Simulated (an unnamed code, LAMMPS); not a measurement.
# A ladder of settings on Li+ TFSI- in ethylene carbonate at 330 K (106 atoms)

One fixed geometry of Li+ TFSI- in ethylene carbonate at 330 K (106 atoms) is solved on a ladder of settings. A setting counts as converged where the r.m.s. difference of forces stays under 1 % of the r.m.s. force.

Calculated with the unnamed code; Kohn-Sham DFT, PBE+D4, PAW (set soft_2), plane waves.

### Step 1. The starting structure

The cell holds 106 atoms: 1 N, 2 S, 31 O, 29 C, 6 F, 36 H and 1 Li. Cell: a = 10.770 Å, b = 10.770 Å, c = 10.770 Å, α = 90.0°, β = 90.0°, γ = 90.0°. 9 ethylene carbonate, 1 Li+, 1 TFSI- placed at random, at 1.44 g/cm³; overlaps pushed apart, then 10 ps at 550 K with Joung-Cheatham ions (J. Phys. Chem. B 112, 9020 (2008)); MMFF94 bonds, angles, torsions, charges and radii (Halgren, J. Comput. Chem. 17, 490 (1996)) in harmonic and 12-6 forms; charges of ions scaled by 0.8. Snapshot after 30 ps at 330 K and fixed volume.

Limits known from the start: The network of contacts between molecules at the start is that of the classical potential that made the cell, and needn't be the one that DFT or experiment would give. The density was typed from a rule of thumb and may lie off the real one at this temperature. The Brillouin zone is sampled at Γ only, in a cell whose shortest periodic width is 11 Å.

### Step 2. The classical run that made the cell

A classical potential supplies the starting structure, since it reaches far longer times than DFT.

This step: classical MD, Joung-Cheatham ions (J. Phys. Chem. B 112, 9020 (2008)); MMFF94 bonds, angles, torsions, charges and radii (Halgren, J. Comput. Chem. 17, 490 (1996)) in harmonic and 12-6 forms; charges of ions scaled by 0.8 (LAMMPS 22 Jul 2025 - Update 4).

The input, in.lmp:

```
# Li+ TFSI- in ethylene carbonate
units real
atom_style full
boundary p p p
bond_style harmonic
angle_style harmonic
dihedral_style opls
improper_style harmonic
special_bonds lj 0 0 0.5 coul 0 0 0.75
read_data data.lmp
neigh_modify delay 0 every 1 check yes one 4000
comm_modify cutoff 12.0
timestep 0.5
thermo_style custom step time temp pe press density
thermo_modify norm yes
# push overlapping molecules apart
pair_style soft 2.6
pair_coeff * * 0.0
variable a equal ramp(1,60)
fix ad all adapt 1 pair soft a * * v_a
velocity all create 550 674307 mom yes dist gaussian
fix lim all nve/limit 0.03
fix lan all langevin 550 550 50 674308 zero yes
thermo 1000
run 3000 post no
unfix ad
pair_style lj/cut/coul/long 9.0
pair_modify mix arithmetic tail yes
pair_coeff 1 1 0.0721 3.5530   # N
pair_coeff 2 2 0.2681 3.4180   # S
pair_coeff 3 3 0.0763 3.0960   # O
pair_coeff 4 4 0.0678 3.3680   # C
pair_coeff 5 5 0.0801 2.5590   # F
pair_coeff 6 6 0.0763 2.9870   # O
# [... 22 lines left out ...]
compute msd all msd com yes
thermo 7500
fix md all nvt temp 330 330 100
run 30000 post no
print "== T330: mean square displacement over the hold $(c_msd[4]:%.2f) A^2"
unfix md
uncompute msd
write_dump all custom T330.dump id type xs ys zs modify sort id
```

On the command line:

```console
$ lmp -in in.lmp -log none -nocite
```

Numbers of over 12 decimals in the logs are rounded to 6 here.

Output:

```text
LAMMPS (22 Jul 2025 - Update 4)
Reading data file ...
  orthogonal box = (0 0 0) to (10.77022 10.77022 10.77022)
  106 atoms
  orthogonal box = (0 0 0) to (10.77022 10.77022 10.77022)
  104 bonds
  178 angles
  195 dihedrals
  9 impropers
WARNING: Bond/angle/dihedral extent > half of periodic box length
   Step          Time           Temp          PotEng         Press         Density
         0   0              550            0.82426926     938.52939      1.4349992
      1000   500            564.75095      2.0223282      26048.548      1.4349992
      2000   1000           528.60724      2.0218673      14628.051      1.4349992
      3000   1500           609.43437      1.8071464      24384.144      1.4349992
WARNING: Bond/angle/dihedral extent > half of periodic box length
PPPM initialization ...
  G vector (1/distance) = 0.29020509
  grid = 6 6 6
  estimated relative force accuracy = 5.3523421e-05
WARNING: Bond/angle/dihedral extent > half of periodic box length
   Step          Time           Temp          PotEng         Press         Density
      3000   1500           609.43437      0.02722936     22089.405      1.4349992
[... 17 lines left out ...]
WARNING: Bond/angle/dihedral extent > half of periodic box length
   Step          Time           Temp          PotEng         Press         Density
      2000   1000           463.37962     -1.3188718     -641.81699      1.4349992
[... 5 lines left out ...]
WARNING: Bond/angle/dihedral extent > half of periodic box length
WARNING: Bond/angle/dihedral extent > half of periodic box length
   Step          Time           Temp          PotEng         Press         Density
[... 4 lines left out ...]
WARNING: Bond/angle/dihedral extent > half of periodic box length
WARNING: Bond/angle/dihedral extent > half of periodic box length
   Step          Time           Temp          PotEng         Press         Density
[... 2 lines left out ...]
     30000   29000          366.27836     -1.833134      -4470.7104      1.4349992
     37500   36500          342.85833     -2.0080918      308.07908      1.4349992
     45000   44000          362.00497     -1.8214768     -3052.031       1.4349992
     47000   46000          340.42061     -1.9261674      8894.5461      1.4349992
WARNING: Bond/angle/dihedral extent > half of periodic box length
== T330: mean square displacement over the hold 8.56 A^2
```

The input also reads data.lmp (atoms, bonds and types; not printed here).

### Step 3. Plane-wave single point

This run is the reference for what follows, at a cutoff of 420 eV.

The input, input.yaml:

```yaml
crystal:
  lattice:
    - [10.77022, 0.0, 0.0]
    - [0.0, 10.77022, 0.0]
    - [0.0, 0.0, 10.77022]
  atoms:
    - { symbol: "N", position: [0.90999, 0.44651, 0.38162] }
    - { symbol: S, position: [0.84183, 0.56805, 0.33344] }
    - { symbol: O, position: [0.70969, 0.57057, 0.31641] }
    - { symbol: O, position: [0.89067, 0.67216, 0.39807] }
    - { symbol: C, position: [0.90426, 0.57765, 0.17628] }
    - { symbol: F, position: [0.00914, 0.50803, 0.15875] }
    - { symbol: F, position: [0.93408, 0.70113, 0.15605] }
    - { symbol: F, position: [0.82451, 0.54731, 0.08508] }
    - { symbol: S, position: [0.84235, 0.32688, 0.3419] }
    - { symbol: O, position: [0.79888, 0.3194, 0.21298] }
    - { symbol: O, position: [0.90566, 0.21044, 0.37991] }
    - { symbol: C, position: [0.70651, 0.33144, 0.43686] }
    - { symbol: F, position: [0.66946, 0.22405, 0.48002] }
    - { symbol: F, position: [0.72072, 0.39173, 0.54396] }
    - { symbol: F, position: [0.60428, 0.38338, 0.37852] }
    - { symbol: O, position: [0.31848, 0.95861, 0.84658] }
    - { symbol: C, position: [0.39291, 0.04258, 0.86548] }
    - { symbol: O, position: [0.41018, 0.08354, 0.98155] }
    - { symbol: C, position: [0.47636, 0.19412, 0.98002] }
    - { symbol: C, position: [0.54253, 0.18342, 0.86383] }
    - { symbol: O, position: [0.46253, 0.11633, 0.78388] }
    - { symbol: H, position: [0.40949, 0.26455, 0.98224] }
    - { symbol: H, position: [0.53748, 0.20761, 0.05779] }
    - { symbol: H, position: [0.56193, 0.27195, 0.81473] }
    - { symbol: H, position: [0.6252, 0.12802, 0.87415] }
    - { symbol: O, position: [0.3316, 0.68661, 0.90377] }
    - { symbol: C, position: [0.40306, 0.6233, 0.96925] }
    - { symbol: O, position: [0.35907, 0.5271, 0.03745] }
    - { symbol: C, position: [0.45335, 0.51579, 0.12764] }
    - { symbol: C, position: [0.57554, 0.55939, 0.07298] }
    - { symbol: O, position: [0.52568, 0.61864, 0.96752] }
    - { symbol: H, position: [0.4293, 0.56959, 0.21055] }
    - { symbol: H, position: [0.46087, 0.41744, 0.16221] }
    - { symbol: H, position: [0.62177, 0.63173, 0.13264] }
    - { symbol: H, position: [0.63441, 0.47967, 0.04642] }
    - { symbol: O, position: [0.80264, 0.3079, 0.78786] }
    - { symbol: C, position: [0.88218, 0.38673, 0.78666] }
    - { symbol: O, position: [0.9395, 0.42624, 0.68603] }
    - { symbol: C, position: [0.04493, 0.50025, 0.71275] }
    - { symbol: C, position: [0.99288, 0.55136, 0.83072] }
    - { symbol: O, position: [0.93064, 0.44743, 0.88824] }
    - { symbol: H, position: [0.1297, 0.43853, 0.73415] }
    - { symbol: H, position: [0.06028, 0.5674, 0.63927] }
    - { symbol: H, position: [0.07127, 0.57927, 0.89028] }
    - { symbol: H, position: [0.93208, 0.62527, 0.80964] }
    - { symbol: O, position: [0.15684, 0.2337, 0.83389] }
    - { symbol: C, position: [0.11324, 0.19195, 0.93106] }
    - { symbol: O, position: [0.04294, 0.08962, 0.94037] }
    - { symbol: C, position: [0.99353, 0.09951, 0.06413] }
    - { symbol: C, position: [0.09284, 0.1663, 0.13468] }
    - { symbol: O, position: [0.13877, 0.24576, 0.04293] }
    - { symbol: H, position: [0.90732, 0.14575, 0.06652] }
    - { symbol: H, position: [0.98764, 0.00326, 0.10571] }
    - { symbol: H, position: [0.06818, 0.21628, 0.21583] }
    - { symbol: H, position: [0.16594, 0.09991, 0.16501] }
    - { symbol: O, position: [0.19092, 0.79771, 0.08565] }
    - { symbol: C, position: [0.18425, 0.78446, 0.19964] }
    - { symbol: O, position: [0.21597, 0.67936, 0.25774] }
    - { symbol: C, position: [0.20248, 0.69829, 0.38485] }
    - { symbol: C, position: [0.13616, 0.82219, 0.40011] }
    - { symbol: O, position: [0.11793, 0.86069, 0.276] }
    - { symbol: H, position: [0.15133, 0.6213, 0.42917] }
    - { symbol: H, position: [0.29653, 0.70907, 0.42623] }
    - { symbol: H, position: [0.04812, 0.80883, 0.45342] }
    - { symbol: H, position: [0.19692, 0.89174, 0.43487] }
    - { symbol: O, position: [0.09979, 0.84364, 0.79948] }
    - { symbol: C, position: [0.04076, 0.90822, 0.73308] }
    - { symbol: O, position: [0.91444, 0.91342, 0.72998] }
    - { symbol: C, position: [0.87692, 0.02842, 0.69221] }
    - { symbol: C, position: [0.98986, 0.05468, 0.61446] }
    - { symbol: O, position: [0.0959, 0.00052, 0.66851] }
    - { symbol: H, position: [0.79154, 0.0126, 0.64247] }
    - { symbol: H, position: [0.86738, 0.09372, 0.76675] }
    - { symbol: H, position: [0.97576, 0.01862, 0.52112] }
    - { symbol: H, position: [0.99159, 0.15219, 0.59357] }
    - { symbol: O, position: [0.64552, 0.90208, 0.81595] }
    - { symbol: C, position: [0.64589, 0.81641, 0.74286] }
    - { symbol: O, position: [0.59176, 0.81889, 0.62737] }
    [... 22 atom lines left out ...]
    - { symbol: O, position: [0.39092, 0.33298, 0.60598] }
    - { symbol: H, position: [0.17354, 0.24758, 0.43036] }
    - { symbol: H, position: [0.31816, 0.29034, 0.35762] }
    - { symbol: H, position: [0.27586, 0.18918, 0.6174] }
    - { symbol: H, position: [0.39449, 0.16791, 0.50604] }
    - { symbol: Li, position: [0.22653, 0.82496, 0.91356] }
kpoints:
  mp_grid: { grid: [1, 1, 1] }
hamiltonian:
  xc: pbe
  dispersion: d4
scf:
  occupations: { method: fermi_dirac, width: 0.025 }
output:
  forces: true
  stress: true
  populations: true
  dos:
    method: { smearing: { sigma: 0.15 } }
    de: 0.1
    projected: { site_lists: { C: [C], F: [F], H: [H], Li: [Li], "N": ["N"] } }
  eigenvalues: true
  write_density: true
  write_potential: true
  volumetric_format: npy
```

On the command line:

```console
$ dft run input.yaml --threads 4 --pin off --max-ram 15872MiB --backend cpu --events-out ev --progress --plain --runs-dir out
```

Output:

```text
Engine: dft, aarch64-unknown-linux-gnu
Pseudopotentials: kind: paw
Pseudopotential: N, paw, valence charge 5, recommended cutoff 420 eV (normal), N.paw
Pseudopotential: S, paw, valence charge 6, recommended cutoff 420 eV (normal), S.paw
Pseudopotential: O, paw, valence charge 6, recommended cutoff 420 eV (normal), O.paw
Pseudopotential: C, paw, valence charge 4, recommended cutoff 420 eV (normal), C.paw
Pseudopotential: F, paw, valence charge 7, recommended cutoff 420 eV (normal), F.paw
Pseudopotential: H, paw, valence charge 1, recommended cutoff 420 eV (normal), H.paw
Pseudopotential: Li, paw, valence charge 3, recommended cutoff 420 eV (normal), Li.paw
[... 5 lines on functional and potentials left out ...]
Crystal: 106 atoms, lattice volume = 1249.320 Å³
Basis set: ecut = 420 eV, 24303 PW (Γ), exchange–correlation on 144×144×144 points (8 copies of the dense FFT grid, shifted against one another)
Bands: 306, of which v1, the nominal top of the filled ones, is band 200 counted from 1 (199 counted from 0)
Symmetry: 1 space group operations
Space group: P1 (ITA 1), of the structure as read, at distance tolerance 1.1e-4 Å
k-points: 1
[... 15 lines on functional and potentials left out ...]
Initial density: superposition of atomic densities (neutral atoms: chi_scale 0, normalization atom), corrected by the library's trained network
Initial wavefunctions: pseudopotential atomic-orbital guess
Functional: x = pbe(κ = 0.804, μ = 0.219515), c = pbe(β = 0.066725)
SCF iter   1: F=—  HF=-32663.974710 eV  |F-HF|=—  |Δ(HF+E_count)|=         —  Δρ=6.38e-3  dr2=5.34e-1  ethr=1.77e-3  ⟨swp⟩=6.0  Hψ=1422  notcnv=0  defer=26
preconditioner: auto → Resta (q_TF=auto, 2.257 Å⁻¹)  ε∞=2.5  [insulator: Δε(μ)=5.190 eV  Ē_g=17.107 eV  σ=0.025 eV  W_gap=1.00  n_scr=250 (ndim 8)  ℏωp=20.9 eV  f_vac=0.292  D(μ)=0.00/eV (n_scr^D=0)  ε∞_Penn≈2.5]
SCF iter   2: F=—  HF=-32663.860645 eV  |F-HF|=—  |Δ(HF+E_count)|=   1.14e-1  Δρ=3.48e-3  dr2=1.24e-1  ethr=1.34e-4  ⟨swp⟩=2.0  Hψ=529  notcnv=0  defer=98
SCF iter   3: F=—  HF=-32663.848156 eV  |F-HF|=—  |Δ(HF+E_count)|=   1.25e-2  Δρ=1.57e-3  dr2=4.07e-2  ethr=3.11e-5  ⟨swp⟩=3.0  Hψ=389  notcnv=0  defer=98
SCF iter   4: F=—  HF=-32663.841058 eV  |F-HF|=—  |Δ(HF+E_count)|=   7.10e-3  Δρ=5.00e-4  dr2=4.13e-3  ethr=1.02e-5  ⟨swp⟩=5.0  Hψ=388  notcnv=0  defer=98
SCF iter   5: F=—  HF=-32663.840315 eV  |F-HF|=—  |Δ(HF+E_count)|=   7.43e-4  Δρ=2.93e-4  dr2=1.11e-3  ethr=1.03e-6  ⟨swp⟩=3.0  Hψ=527  notcnv=0  defer=97
SCF iter   6: F=—  HF=-32663.840098 eV  |F-HF|=—  |Δ(HF+E_count)|=   2.17e-4  Δρ=8.93e-5  dr2=1.05e-4  ethr=2.76e-7  ⟨swp⟩=2.0  Hψ=399  notcnv=0  defer=97
SCF iter   7: F=—  HF=-32663.840083 eV  |F-HF|=—  |Δ(HF+E_count)|=   1.50e-5  Δρ=4.28e-5  dr2=1.98e-5  ethr=2.63e-8  ⟨swp⟩=2.0  Hψ=380  notcnv=0  defer=97
SCF iter   8: F=—  HF=-32663.841162 eV  |F-HF|=—  |Δ(HF+E_count)|=   1.08e-3  Δρ=2.05e-5  dr2=4.58e-6  ethr=4.96e-9  ⟨swp⟩=2.0  Hψ=409  notcnv=0  defer=97
SCF iter   9: F=—  HF=-32663.841162 eV  |F-HF|=—  |Δ(HF+E_count)|=   4.29e-8  Δρ=5.30e-6  dr2=3.71e-7  ethr=1.14e-9  ⟨swp⟩=2.0  Hψ=380  notcnv=0  defer=97
SCF iter  10: F=—  HF=-32663.841162 eV  |F-HF|=—  |Δ(HF+E_count)|=   1.17e-7  Δρ=3.29e-6  dr2=1.21e-7  ethr=2.50e-11  ⟨swp⟩=19.0  Hψ=2671  notcnv=0
SCF iter  11: F=-32663.841162 eV  HF=-32663.841162 eV  |F-HF|=1.60e-9  |Δ(HF+E_count)|=   1.05e-8  Δρ=8.03e-7  dr2=7.96e-9  ethr=2.50e-11  ⟨swp⟩=9.0  Hψ=1617  notcnv=0
SCF 1 converged in 11 iterations: F = -32663.841162 eV  dr2 = 7.96e-9
  greatest PAW one-centre occupation: 1.000 electrons in one spin orbital (limit 2), on the Li atom at site 105 (counted from 0), in its partial waves of l = 0
WARN: The input density's exchange-correlation potential varies sharply where the density is thin. Do not read a vacuum level from v_tot or v_xc, or from such a field of the output density. On a cell that repeats whose density bears no net charge and no dipole along the vacuum's axis use v_es (v_loc + v_h of the components); [...]
SCF converged after 11 iterations
Free energy (F): -32663.841162 eV
Harris-Foulkes:  -32663.841162 eV  (|F-HF|=1.60e-9)
Internal energy: -32663.841162 eV  (E = F + TS)
E sigma→0 (E₀):  -32663.841162 eV
Fermi energy:    1.838193 eV
--- Per-component energies (eV) ---
  E_band       = -3611.668410
  E_kinetic    = 10220.457233
  E_local      = -37228.520468  (includes V_loc(G=0)·N_el)
  E_nonlocal   = 2848.614807
  E_hartree    = 14120.048952
  E_xc         = -4728.850750
  E_vxc        = -5913.903035  (∫ρ·V_xc dr)
  E_paw        = -10361.663131  (= ΣΔE_a)
  E_vpaw       = -1778.454345  (= ΣTr[D̂ρ^β])
  E_aug_tail   = 0.038545  (compensation charges beyond the density's cutoff)
  E_ewald      = -7528.013868
  E_disp       = -5.952482  (pairwise vdW)
  E_smearing   = -0.000000  (= −TS)
  E_closure    = -0.000000  (closes the sum)
  Σ components = -32663.841162   (vs F -32663.841162, Δ=0.00e0)
--- Forces (eV/Å), atoms counted from 1 ---
  atom   1  N      0.58531279     0.58738444     0.67216229
  atom   2  S     -0.04763338     0.33299002    -0.45390162
  atom   3  O     -0.50199426    -0.21501661    -0.10282849
  atom   4  O      1.19686562     1.29741044     1.08745927
  atom   5  C      1.24675612     0.62530766    -2.28227238
  atom   6  F     -0.67094241     0.67996769     0.33890011
  atom   7  F     -0.01609410    -0.71628364     0.06965854
  atom   8  F      0.31299540     0.11982539     0.72456033
  atom   9  S      0.57196323    -4.02563734    -2.00181019
  atom  10  O     -0.03097904     0.46079529     0.56008940
  atom  11  O     -0.10080560     1.74439783     0.32540602
  atom  12  C     -3.28276540     0.60466072     1.75514175
  atom  13  F     -0.24317324    -2.63819274    -0.71660782
  atom  14  F      0.90499920     1.82104303     0.21537543
[...]
atom 105  H      1.18148995    -0.98730584    -0.09912573
  atom 106  Li     0.16299308    -0.04009320     0.09898138
  max |Σ_I F_I| component: 2.85e-5 eV/Å
--- Stress (GPa, compression-positive) ---
        1.827054       0.654399      -0.219438
        0.654400       4.612373      -0.588411
       -0.219435      -0.588413       3.437373
  P = ⅓ Tr σ = 3.2923 GPa (32.923 kbar)
--- Band table (eV) ---
  k-point 0: bands = ["-42.8391", "-27.7022", "-27.1591", "-24.9959", [... 290 levels ...], "10.9378", "10.9762", "11.0251", "11.0325", "11.1170", "11.1854", "11.2635", "11.2976", "11.3837", "11.4614", "11.4704", "11.5380"]
--- Löwdin populations: 106 sites ---
  site symbol       q [e]
     0      N      5.8602
     1      S      3.7809
     2      O      6.7191
[...]
105     Li      2.2399
  spilling = 0.014112 (of n_electrons = 400.000000)
```

Wall time 21 s (4 threads of Arm Neoverse V1, shared host); peak memory 1.4 GiB; 78 s of CPU time.

The column dr2 measures how far the density is from self-consistency, as an energy; F and HF (Harris–Foulkes) agree once it is small.

The program notes that the exchange-correlation potential is rough where the density is thin.

Read from the output:

* free energy: -32663.8412 eV
* free energy per atom: -308.1494 eV/atom
* SCF cycles: 11
* pressure: 3.292 GPa
* r.m.s. force component: 1.123 eV/Å
* longest force: 4.532 eV/Å
* Fermi energy: 1.838 eV
* gap (highest filled to lowest empty level): 5.086 eV
* spilling of the projection: 0.01411

The r.m.s. force component of 1.1 eV/Å and the pressure of 3.3 GPa set the scale for the differences below.

(Continued in part 2 of 3.)

[Logs are printed without paths, hosts, clocks, repeated set-up lines and the standing remarks that a program may print on its own settings, such as how far it seeks lower states.]

[Hosts, paths, dates, database ids (printed as entryN), source tags and the programs' standing remarks are cut or masked in the printed files.]

[The MMFF94 radii named for the starting cell were scaled by 0.96; in molecules described by MMFF94, hydrogen bound to N, O or S took a small fixed 12-6 site in their place.]
